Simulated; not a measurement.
# Calculated records

```json
{"subject": "SnPbS2 (model structure) sheet: optical absorption", "lattice_ang": [[4.2815, 0.0, -0.0], [0.0, 4.171, 0.0], [-0.0, 0.0, 29.7264]], "atoms": [["Pb", 0.035, 0.0, 0.3665], ["Sn", 0.5098, 0.5, 0.2713], ["S", 0.0851, 0.0, 0.2769], ["S", 0.5684, 0.5, 0.3586]], "method": "DFT, PBE, plane-wave PAW, default files, scalar-relativistic, independent-particle optical response without local fields", "program": "unnamed code", "settings": "response mesh 11×11×1, line width 0.15 eV, cutoff 420 eV, fixed occupations, geometry relaxed", "cost": "1 run, 3.6 min in all on 4 threads of Intel Xeon Platinum 8488C (Sapphire Rapids), shared host (the runs of this entry)", "notes": "Values taken over the cell’s volume include its vacuum. Excitons and phonon-assisted transitions are missing, and so are local fields; PBE gaps are as a rule too small, which pulls the onset down and the polarisability up, while the missing spin-orbit coupling works the other way with such heavy atoms.", "results": {"static_polarisability_along_x": "6.45 Å", "onset_0p5_absorbance_or_the_direct_gap_if_higher": "1.60 eV", "strongest_absorbance_peak": "3.18 eV", "peak_absorbance": "22.5 %"}}
```

[Logs are printed without paths, hosts, clocks, repeated set-up lines and the standing remarks that a program may print on its own settings, such as how far it seeks lower states.]

[Hosts, paths, dates, database ids (printed as entryN), source tags and the programs' standing remarks are cut or masked in the printed files.]
